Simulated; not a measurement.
# Ba_Sn in BaSnF6 (R-3), charge −1, part 2 of 2

Wanted: the geometry of Ba_Sn at charge −1 in BaSnF6 (R-3), and the states that it brings. We take a cell of 64 host atoms with 1 Sn taken out and 1 Ba put in.

Plane-wave PAW DFT, PBEsol and LDA; relaxation and single points of a defect supercell at fixed charge in a uniform background.

So far: Set-up; Relaxation, PBEsol.

### 3. Single point

Level of this step: plane-wave PAW DFT, PBEsol; single point of a charged defect supercell on the structure relaxed with PBEsol.

Defect states can disperse in a cell of this size, so the energy is taken again at a 2×2×2 shifted mesh, on the relaxed structure. This run also reports how far each state near the gap is spread, and the spin density at the nuclei.

The sampling is now a 2×2×2 shifted mesh.

qm1_M1.point/input.yaml reads:

```yaml
crystal:
  checkpoint: "../qm1_M1.relax.run"
  host: checkpoint
total_charge: -1
basis:
  ecutwfc: 420
  xc_grid: 2
hamiltonian:
  xc: pbesol
kpoints:
  mp_grid: { grid: [2, 2, 2], shift: [0.5, 0.5, 0.5] }
magnetization:
  spin_polarized: true
  initial_magnetization: 1
  spin_locking: { lock_magnetization: hard }
scf:
  occupations: { method: fermi_dirac, width: 0.01 }
  max_iter: 100
output:
  forces: true
  eigenvalues: true
  charged_corrections:
    epsilon: [2.44, 2.44, 2.55]
    static_epsilon: [10.54, 10.54, 10.08]
    defect_position: [0.75, 0.75, 0.75]
  eigenstates: { localisation: true }
  populations: true
  efg: {}
checkpoint:
  read: "../qm1_M1.relax.run"
  write: "../qm1_M1.point.run"
  compress: false
  write_wavefunctions: false
  write_every: 100000
```

Command:

```sh
dft run input.yaml --threads 4 --pin off --max-ram 7536MiB --backend cpu --events-out ev --progress --plain --runs-dir out
```

Numbers of over 12 decimals in the logs are rounded to 6 here.

Log:

```text
[...]
crystal.checkpoint: the structure is that of <dir>, a `relax` run, at its step 7: its result, under pbesol at a charge of -1 e; 64 atoms read, 0 with a starting moment; crystal.structure_sha256 for this input is
Sn, Ba: output.efg is read without spin–orbit coupling, which moves field gradients at and beside such atoms by some per cent and up to a factor of two; PAW files take it under magnetization.noncollinear and magnetization.spin_orbit
[...]
Crystal: 64 atoms, lattice volume = 935.830 Å³
Basis set: ecut = 420 eV, 18341 PW (Γ), exchange–correlation on 144×144×144 points (8 copies of the dense FFT grid, shifted against one another)
Bands: 327, of which v1, the nominal top of the filled ones, is band 263 counted from 1 (262 counted from 0)
Symmetry: 1 space group operations
[...]
k-points: 4 of 8 (time reversal used)
[...]
Starting moments: Σ|m| = 1 μB on 64 of 64 sites; this step starts from the density that it was given
[...]
SCF iter   7: F=-132888.950859 eV  HF=-132888.950859 eV  |F-HF|=2.07e-9  |Δ(HF+E_count)|=   2.85e-9  Δρ=5.04e-7 (↑5.04e-7 ↓4.55e-7)  dr2=4.34e-9  dr2_m=7.59e-10  M=1.000 μB ∫|m|=1.088 μB  ethr=1.90e-11  ⟨swp⟩=7.5  Hψ=9262  notcnv=0
SCF 1 converged in 7 iterations: F = -132888.950859 eV  dr2 = 4.34e-9
[...]
SCF converged after 7 iterations
Stability checked in part: among states of this total moment the steps that led to this state did not find it unstable. No probe was made; neither looks for a lower state of another moment (fixed_total_moment; see scf.lower_state_search)
Magnetization: 1.0000 μB (263.0000 up, 262.0000 down)
Absolute magnetization: 1.0865 μB (∫|ρ↑−ρ↓|, with the PAW one-centre terms)
[...]
Per-site moments (μB) at R_I (Å): [(-0.000804238, 1.102172), (9.975016973999428e-6, 0.816456), (0.000204347, 0.816456), [... 61 left out ...]
Free energy (F): -132888.950859 eV
[...]
Internal energy: -132888.950859 eV  (E = F + TS)
E sigma→0 (E₀):  -132888.950859 eV
Entropy (-TS):   -0.000000 eV (-0.000 meV/atom)
Fermi energy:    4.317678 (↑ 6.549108, ↓ 4.317678) eV
[...]
--- Forces (eV/Å), atoms counted from 1 ---
  atom   1  Ba     0.00023812    -0.00016154     0.01148021
  atom   2  Sn    -0.00077546     0.00118711     0.00088285
  [... 26 atoms left out ...]
  atom  29  F      0.00736195     0.00085867     0.00487697
  [... 17 atoms left out ...]
  atom  47  F     -0.00457111     0.00615585     0.00405548
  [... 6 atoms left out ...]
  atom  54  F     -0.00221274    -0.00694238     0.00443538
  [... 3 atoms left out ...]
  atom  58  Ba     0.00063046     0.00054452    -0.00108646
  atom  59  F      0.00237010     0.00209138     0.00416953
  atom  60  F     -0.00365074     0.00022990     0.00458328
  atom  61  F     -0.00061506     0.00272580    -0.00333648
  atom  62  F      0.00251169    -0.00114568    -0.00414096
  atom  63  F     -0.00261023    -0.00205481    -0.00352307
  atom  64  F     -0.00018041    -0.00275090     0.00336648
  max |Σ_I F_I| component: 9.87e-6 eV/Å
--- PAW observables at the nuclei: V_zz in 10²¹ V/m², potentials from the cell's mean, atoms counted from 1 ---
  [... 56 lines on atoms farther from the defect left out ...]
  atom  29  F  V_zz =   +11.354667   η = 0.3051   by run symmetry: allowed
            electrostatic potential = -738.475409 V   contact ρ = 3110.140335 e/Å³   contact ρ_s (e/Å³): all electrons -0.003303, valence -0.003436
  [... 34 lines on atoms farther from the defect left out ...]
  atom  47  F  V_zz =   +11.356829   η = 0.3055   by run symmetry: allowed
[...]
atom  54  F  V_zz =   +11.358949   η = 0.3060   by run symmetry: allowed
[...]
atom  58  Ba V_zz =   +35.629528   η = 0.0004   by run symmetry: allowed
[...]
atom  59  F  V_zz =    +6.429303   η = 0.6844   by run symmetry: allowed
[...]
atom  60  F  V_zz =    +6.408948   η = 0.6860   by run symmetry: allowed
[...]
atom  61  F  V_zz =    +6.431233   η = 0.6840   by run symmetry: allowed
[...]
atom  62  F  V_zz =    +6.423944   η = 0.6845   by run symmetry: allowed
[...]
atom  63  F  V_zz =    +6.406020   η = 0.6861   by run symmetry: allowed
[...]
atom  64  F  V_zz =    +6.430060   η = 0.6841   by run symmetry: allowed
[...]
F Makov-Payne    = n/a  (the rows are of the electrons' constant alone; dft place-levels tells what screens the charge)
[...]
--- Band table (eV; the first three rows and the last of 8) ---
[...]
[... further k-points left out ...]
--- Löwdin populations: 64 sites ---
  site symbol       q [e]    m [muB]
     0     Ba      8.1943    -0.0004
     1     Sn     12.0666    -0.0000
  [... 26 atoms left out ...]
    28      F      7.5734     0.0001
  [... 17 atoms left out ...]
    46      F      7.5734     0.0001
  [... 6 atoms left out ...]
    53      F      7.5734     0.0001
  [... 3 atoms left out ...]
    57     Ba      8.0799     0.1128
    58      F      7.6716     0.1404
    59      F      7.6721     0.1399
    60      F      7.6717     0.1404
    61      F      7.6718     0.1402
    62      F      7.6722     0.1398
    63      F      7.6717     0.1403
  spilling = 0.005918 (of n_electrons = 525.000000)
```

It took 3.1 min on 4 threads of Arm Neoverse V2, shared host; peak memory 5.9 GiB; 12 min of CPU time.

Reading the cycles: dr2 is the Hartree energy of the density residual (eV), the measure of convergence; HF is the Harris–Foulkes estimate of the energy, which meets the free energy F at convergence.

Under PBEsol at a 2×2×2 shifted mesh the largest force component on this structure is 0.01 eV/Å.

States next to the filling edge at the first k-point, on the run's own zero (eigenstates.tsv). The participation number counts the atoms that a state is spread over, of 64; bands count from 0.

| spin | band | energy (eV) | occupation | participation | largest share on | share |
| --- | --- | --- | --- | --- | --- | --- |
| down | 256 | 3.797 | 1.00 | 9.2 | F61 | 0.21 |
| down | 257 | 3.797 | 1.00 | 9.2 | F60 | 0.18 |
| down | 258 | 3.878 | 1.00 | 8.6 | F63 | 0.14 |
| down | 259 | 3.907 | 1.00 | 8.1 | F60 | 0.15 |
| down | 260 | 4.165 | 1.00 | 6.7 | F60 | 0.24 |
| down | 261 | 4.165 | 1.00 | 6.7 | F64 | 0.22 |
| down | 262 | 4.475 | 0.00 | 8.5 | F59 | 0.13 |
| down | 263 | 9.161 | 0.00 | 42.8 | Sn42 | 0.05 |
| down | 264 | 9.477 | 0.00 | 17.7 | Sn42 | 0.16 |
| down | 265 | 9.477 | 0.00 | 17.7 | Sn26 | 0.16 |
| down | 266 | 9.599 | 0.00 | 13.0 | Sn2 | 0.21 |
| up | 257 | 3.668 | 1.00 | 10.0 | F60 | 0.18 |
| up | 258 | 3.776 | 1.00 | 9.0 | F63 | 0.14 |
| up | 259 | 3.801 | 1.00 | 8.4 | F60 | 0.14 |
| up | 260 | 3.877 | 1.00 | 9.2 | F64 | 0.18 |
| up | 261 | 3.877 | 1.00 | 9.2 | F63 | 0.17 |
| up | 262 | 4.078 | 1.00 | 9.0 | F59 | 0.13 |
| up | 263 | 9.158 | 0.00 | 42.9 | Sn42 | 0.05 |
| up | 264 | 9.475 | 0.00 | 17.7 | Sn42 | 0.16 |
| up | 265 | 9.475 | 0.00 | 17.7 | Sn26 | 0.16 |
| up | 266 | 9.598 | 0.00 | 13.0 | Sn2 | 0.21 |
| up | 267 | 9.741 | 0.00 | 17.5 | Sn18 | 0.17 |

Under PBEsol at the first k-point of a 2×2×2 shifted mesh, the highest filled state is spin down, spread over 7 of 64 atoms, and the lowest empty one, 0.31 eV above it, is spin down, spread over 8 of 64 atoms.

Valence electrons by atom (Löwdin), nearest atoms first, with the excess over far atoms of the same element, which can also hold differences between inequivalent host sites (the log counts sites from 0):

| atom | distance from the centre (Å) | electrons | excess |
| --- | --- | --- | --- |
| Ba58 | 0.01 | 8.080 | - |
| F60 | 2.40 | 7.672 | 0.104 |
| F64 | 2.40 | 7.672 | 0.103 |
| F59 | 2.40 | 7.672 | 0.103 |
| F63 | 2.41 | 7.672 | 0.104 |
| F61 | 2.41 | 7.672 | 0.103 |
| F62 | 2.41 | 7.672 | 0.104 |
| F47 | 3.56 | 7.573 | 0.005 |

The largest moments in the atoms' spheres: F61 0.14, F59 0.14, F64 0.14, F62 0.14, F60 0.14, F63 0.14 μB.

Isotropic hyperfine couplings from the contact spin densities (Fermi contact term with core polarisation, no dipolar part), the largest:

| atom | isotope | distance from the centre (Å) | contact spin density (e/Å³) | A (MHz) |
| --- | --- | --- | --- | --- |
| F64 | 19F | 2.40 | 0.0399 | 24.9 |
| F62 | 19F | 2.41 | 0.0399 | 24.9 |
| F59 | 19F | 2.40 | 0.0399 | 24.9 |
| F61 | 19F | 2.41 | 0.0399 | 24.9 |
| F63 | 19F | 2.41 | 0.0398 | 24.8 |
| F60 | 19F | 2.40 | 0.0397 | 24.8 |
| Ba58 | 137Ba | 0.01 | -0.210 | -15.6 |
| F21 | 19F | 4.71 | 0.0124 | 7.8 |
| F36 | 19F | 4.72 | 0.0124 | 7.8 |
| F15 | 19F | 4.71 | 0.0124 | 7.7 |

### 4. Levels and charges at this geometry, LDA

LDA on the same structure is run to see how far the result rests on the functional, though not on the errors that semilocal functionals share; the sampling changes too, to one point at (¼, ¼, ¼), so differences hold both changes. This run also reports how far each state near the gap is spread, and the spin density at the nuclei.

The sampling is now one point at (¼, ¼, ¼).

qm1_M1.lda/input.yaml, as its differences from qm1_M1.point/input.yaml of step 3:

```diff
@@ -8,5 +8,5 @@
 hamiltonian:
-  xc: pbesol
+  xc: lda
 kpoints:
-  mp_grid: { grid: [2, 2, 2], shift: [0.5, 0.5, 0.5] }
+  mp_grid: { grid: [1, 1, 1], shift: [0.25, 0.25, 0.25] }
 magnetization:
@@ -29,4 +29,3 @@
 checkpoint:
-  read: "../qm1_M1.relax.run"
-  write: "../qm1_M1.point.run"
+  write: "../qm1_M1.lda.run"
   compress: false
```

Log:

```text
[...]
Crystal: 64 atoms, lattice volume = 935.830 Å³
Basis set: ecut = 420 eV, 18341 PW (Γ), exchange–correlation on 144×144×144 points (8 copies of the dense FFT grid, shifted against one another)
Bands: 327, of which v1, the nominal top of the filled ones, is band 263 counted from 1 (262 counted from 0)
Symmetry: 1 space group operations
[...]
k-points: 1
[...]
Starting moments: Σ|m| = 1 μB on 64 of 64 sites
[...]
SCF iter   1: F=—  HF=-131376.748167 eV  |F-HF|=—  |Δ(HF+E_count)|=         —  Δρ=6.12e-2 (↑5.95e-2 ↓6.12e-2)  dr2=1.38e2  dr2_m=1.88e-1  M=1.000 μB ∫|m|=1.080 μB  β_m=0.30  ethr=3.10e-3  ⟨swp⟩=13.0  Hψ=4356  notcnv=0  defer=66
[...]
atom  61  F  V_zz =    +6.221701   η = 0.6753   by run symmetry: allowed
[...]
atom  62  F  V_zz =    +6.214384   η = 0.6757   by run symmetry: allowed
[...]
atom  63  F  V_zz =    +6.196517   η = 0.6774   by run symmetry: allowed
[...]
atom  64  F  V_zz =    +6.220474   η = 0.6754   by run symmetry: allowed
[...]
--- Band table (eV) ---
[...]
--- Löwdin populations: 64 sites ---
  site symbol       q [e]    m [muB]
     0     Ba      8.2013    -0.0003
     1     Sn     12.0961     0.0001
  [... 26 atoms left out ...]
    28      F      7.5655     0.0001
  [... 17 atoms left out ...]
    46      F      7.5655     0.0001
  [... 6 atoms left out ...]
    53      F      7.5655     0.0001
  [... 3 atoms left out ...]
    57     Ba      8.0844     0.1140
    58      F      7.6678     0.1388
    59      F      7.6682     0.1383
    60      F      7.6678     0.1388
    61      F      7.6679     0.1387
    62      F      7.6683     0.1382
    63      F      7.6679     0.1387
  spilling = 0.006077 (of n_electrons = 525.000000)
[key lines of the parts left out:]
SCF converged after 19 iterations
Magnetization: 1.0000 μB (263.0000 up, 262.0000 down)
Free energy (F): -131329.960351 eV
Fermi energy:    4.001887 (↑ 6.264383, ↓ 4.001848) eV
```

Wall time 86 s (4 threads); peak memory 3.1 GiB.

Under LDA at one point at (¼, ¼, ¼) the largest force component on this structure is 0.16 eV/Å, so it isn't at rest in these settings.

Under LDA at one point at (¼, ¼, ¼), the highest filled state is spin down, spread over 7 of 64 atoms, and the lowest empty one, 0.30 eV above it, is spin down, spread over 9 of 64 atoms.

The largest moments in the atoms' spheres: F61 0.13, F59 0.13, F64 0.13, F62 0.13, F60 0.13, F63 0.13 μB.

Contact couplings A = (2/3) μ0 ge μB gN μN ρs / (2S h), for each element's most abundant magnetic isotope:

| atom | isotope | distance from the centre (Å) | contact spin density (e/Å³) | A (MHz) |
| --- | --- | --- | --- | --- |
| F64 | 19F | 2.40 | 0.0332 | 20.7 |
| F62 | 19F | 2.41 | 0.0332 | 20.7 |
| F59 | 19F | 2.40 | 0.0332 | 20.7 |
| F61 | 19F | 2.41 | 0.0332 | 20.7 |
| F63 | 19F | 2.41 | 0.0331 | 20.7 |

From the caveats of place-levels on the PBEsol run of this state at a 2×2×2 shifted mesh, each cut to its opening words:

- charge −1 (1 μB): it parts from the run at its places by a charge that spreads by about 1.7 Å along one vector (1.7 Å or more is wide), by the spins about the atoms, where the [...]
- charge −1 (1 μB): its alignment with the host at atomic sites is doubtful: the mean over the far sites moves by -0.0663 eV from their farther parts to their nearer, more than [...]

### 5. Outcome

| Property | Result |
| --- | --- |
| charge | −1 |
| total moment | 1.00 μB, locked in the input |
| energy gained in the first finished relaxation of this state as set up | 8.98 eV, from the randomly displaced start |
| largest displacement from the ideal sites (PBEsol) | 0.48 Å |
| neighbours of Ba58 (PBEsol) | F 2.40, F 2.40, F 2.40, F 2.40, F 2.41, F 2.41 Å |
| correction by place-levels, image charge and alignment (PBEsol) | 0.11 eV |
| move of Ba58 off its site | 0.00 Å |
| highest filled state at the first k-point (PBEsol, 2×2×2 shifted mesh) | spin down, spread over 7 of 64 atoms |
| lowest empty state at the first k-point (PBEsol, 2×2×2 shifted mesh) | 0.31 eV above it, spin down, spread over 8 of 64 atoms |
| largest moment in an atom's sphere (PBEsol, 2×2×2 shifted mesh) | 0.14 μB on F61; 5 others come within a tenth of that |
| largest contact hyperfine coupling (PBEsol, 2×2×2 shifted mesh) | 25 MHz (19F, F64) |
| highest filled state at the first k-point (LDA, one point at (¼, ¼, ¼)) | spin down, spread over 7 of 64 atoms |
| lowest empty state at the first k-point (LDA, one point at (¼, ¼, ¼)) | 0.30 eV above it, spin down, spread over 9 of 64 atoms |
| largest moment in an atom's sphere (LDA, one point at (¼, ¼, ¼)) | 0.13 μB on F61; 5 others come within a tenth of that |

**Reading.** At charge −1 the cell relaxes by 8.98 eV from its start (a figure that depends in part on that start) in its first finished relaxation; after the last one (PBEsol) atoms stand up to 0.48 Å from the ideal sites; at the first k-point (PBEsol, 2×2×2 shifted mesh) the highest filled state is spread over 7 of 64 atoms and the lowest empty one lies 0.31 eV above it. place-levels (PBEsol) holds charge −1 at 1 μB, and puts (0/−1) at 0.85 eV and (−1/−2) at 1.77 eV above the valence top, with a gap of 5.25 eV. The energy fell by 8.983 eV from the randomly displaced start; against the sites as typed, F59 ends farthest off, by 0.48 Å, once the mean shift is taken out. Against a neutral run at the same places, place-levels reads the difference in charge as wide (1.69 Å where it is widest against the cell, wide from 1.68 Å); the carrier so read can be that of either run. Limits (PBEsol results): PBEsol makes the gap too small and tends to spread out bound carriers; spin–orbit coupling, which can matter with heavy atoms, is left out.

[Logs are printed without paths, hosts, clocks, repeated set-up lines and the standing remarks that a program may print on its own settings, such as how far it seeks lower states.]

[Hosts, paths, dates, database ids (printed as entryN), source tags and the programs' standing remarks are cut or masked in the printed files.]

[A defect's name tells the site on which it was built; relaxed atoms can leave that site.]

[For some hosts the program warned that the k-mesh of the response run may be too coarse for force constants and the static dielectric constant; such warnings are not shown here.]
